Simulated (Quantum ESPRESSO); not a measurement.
# Sr (Strontium): heat capacity C_V against temperature, fitted and tested on a withheld row

System: Sr (Strontium), 1 Sr in the cell, space group Fm-3m. Cell as run: a = 4.254, b = 4.254, c = 4.254 Å, angles 60.0, 60.0, 60.0°, 1 atoms. From the study “Sr (Strontium): from the cell to the phonon bands”.

Method: DFT PBE, scalar-relativistic, plane waves, PseudoDojo norm-conserving pseudopotentials (Quantum ESPRESSO 7.5). Settings shared by all rows: cutoff 75 Ry, 12×12×12 k-mesh, Gaussian occupations, smearing width 0.002 Ry, 4×4×4 q-mesh, acoustic sum rule “simple”, DOS mesh 13×13×13. These are harmonic frequencies at zero temperature: anharmonic shifts and linewidths and thermal expansion are left out.

Harmonic thermodynamic functions per atom, summed over the density of states scaled to three modes an atom; melting is ignored.

Results; the value marked ? is withheld:

| temperature (K) | heat capacity C_V (J/mol-atom/K) |
| --- | --- |
| 0 | 0.00 |
| 50 | 18.01 |
| 100 | 22.88 |
| 200 | ? |
| 300 | 24.70 |
| 400 | 24.81 |
| 500 | 24.86 |
| 600 | 24.88 |
| 700 | 24.90 |
| 800 | 24.91 |
| 900 | 24.92 |
| 1000 | 24.92 |

Fit the rows given and predict the heat capacity C_V at temperature = 200 K.

**Law.** At high temperature the harmonic heat capacity approaches 3R as C_V = 3R (1 − Θ²/20T² + b/T⁴), a parabola in 1/T², with Θ the second-moment Debye temperature. Only rows above 0.85 × 3R are used. In symbols, C_V = c0 + c1 w + c2 w², w = 10⁴/T², with heat capacity C_V in J/mol-atom/K.

**Fit.** Least squares on 9 rows gives c0 = 24.9447, c1 = -2.2019 and c2 = 0.1372.

| temperature (K) | w | computed | fit | computed − fit |
| --- | --- | --- | --- | --- |
| 100 | 1 | 22.88 | 22.880 | 0.000 |
| 300 | 0.11111 | 24.70 | 24.702 | -0.002 |
| 400 | 0.0625 | 24.81 | 24.808 | 0.002 |
| 500 | 0.04 | 24.86 | 24.857 | 0.003 |
| 600 | 0.027778 | 24.88 | 24.884 | -0.004 |
| 700 | 0.020408 | 24.90 | 24.900 | 0.000 |
| 800 | 0.015625 | 24.91 | 24.910 | 0.000 |
| 900 | 0.012346 | 24.92 | 24.918 | 0.002 |
| 1000 | 0.01 | 24.92 | 24.923 | -0.003 |

The intercept, 24.94, stands against 3R = 24.94 J/(mol K). From the linear term, Θ = √(−20 × 10⁴ c1 / c0) = 133 K.

**Prediction.** At temperature = 200 K, w = 0.25, so the law predicts 24.403 J/mol-atom/K. The computed value is 24.40 J/mol-atom/K, within one unit of its last digit of the prediction. The row lies between fitted rows, so this is an interpolation. The miss is of the size of the rounding of the printed values.

Measured cost of this study's runs, whether or not they are used above (PBE, Sr, 1 atom, k-mesh 12×12×12, cutoff 75 Ry), on shared hosts:

| program | run | q-mesh | hardware | wall time |
| --- | --- | --- | --- | --- |
| Quantum ESPRESSO's pw.x | SCF | – | 4 MPI ranks of Arm Neoverse V1 | 13 s |
| Quantum ESPRESSO's ph.x | phonons by linear response | 4×4×4 | 4 MPI ranks of Arm Neoverse V1 | 59 min |
| Quantum ESPRESSO's matdyn.x | phonon density of states | 4×4×4 | 1 thread of Arm Neoverse V1 | 0.94 s |

Each time is that of one step. Some steps read the files of earlier runs, which need not all be listed here.

[Hosts, paths, dates, database ids (printed as entryN), source tags and the programs' standing remarks are cut or masked in the printed files.]
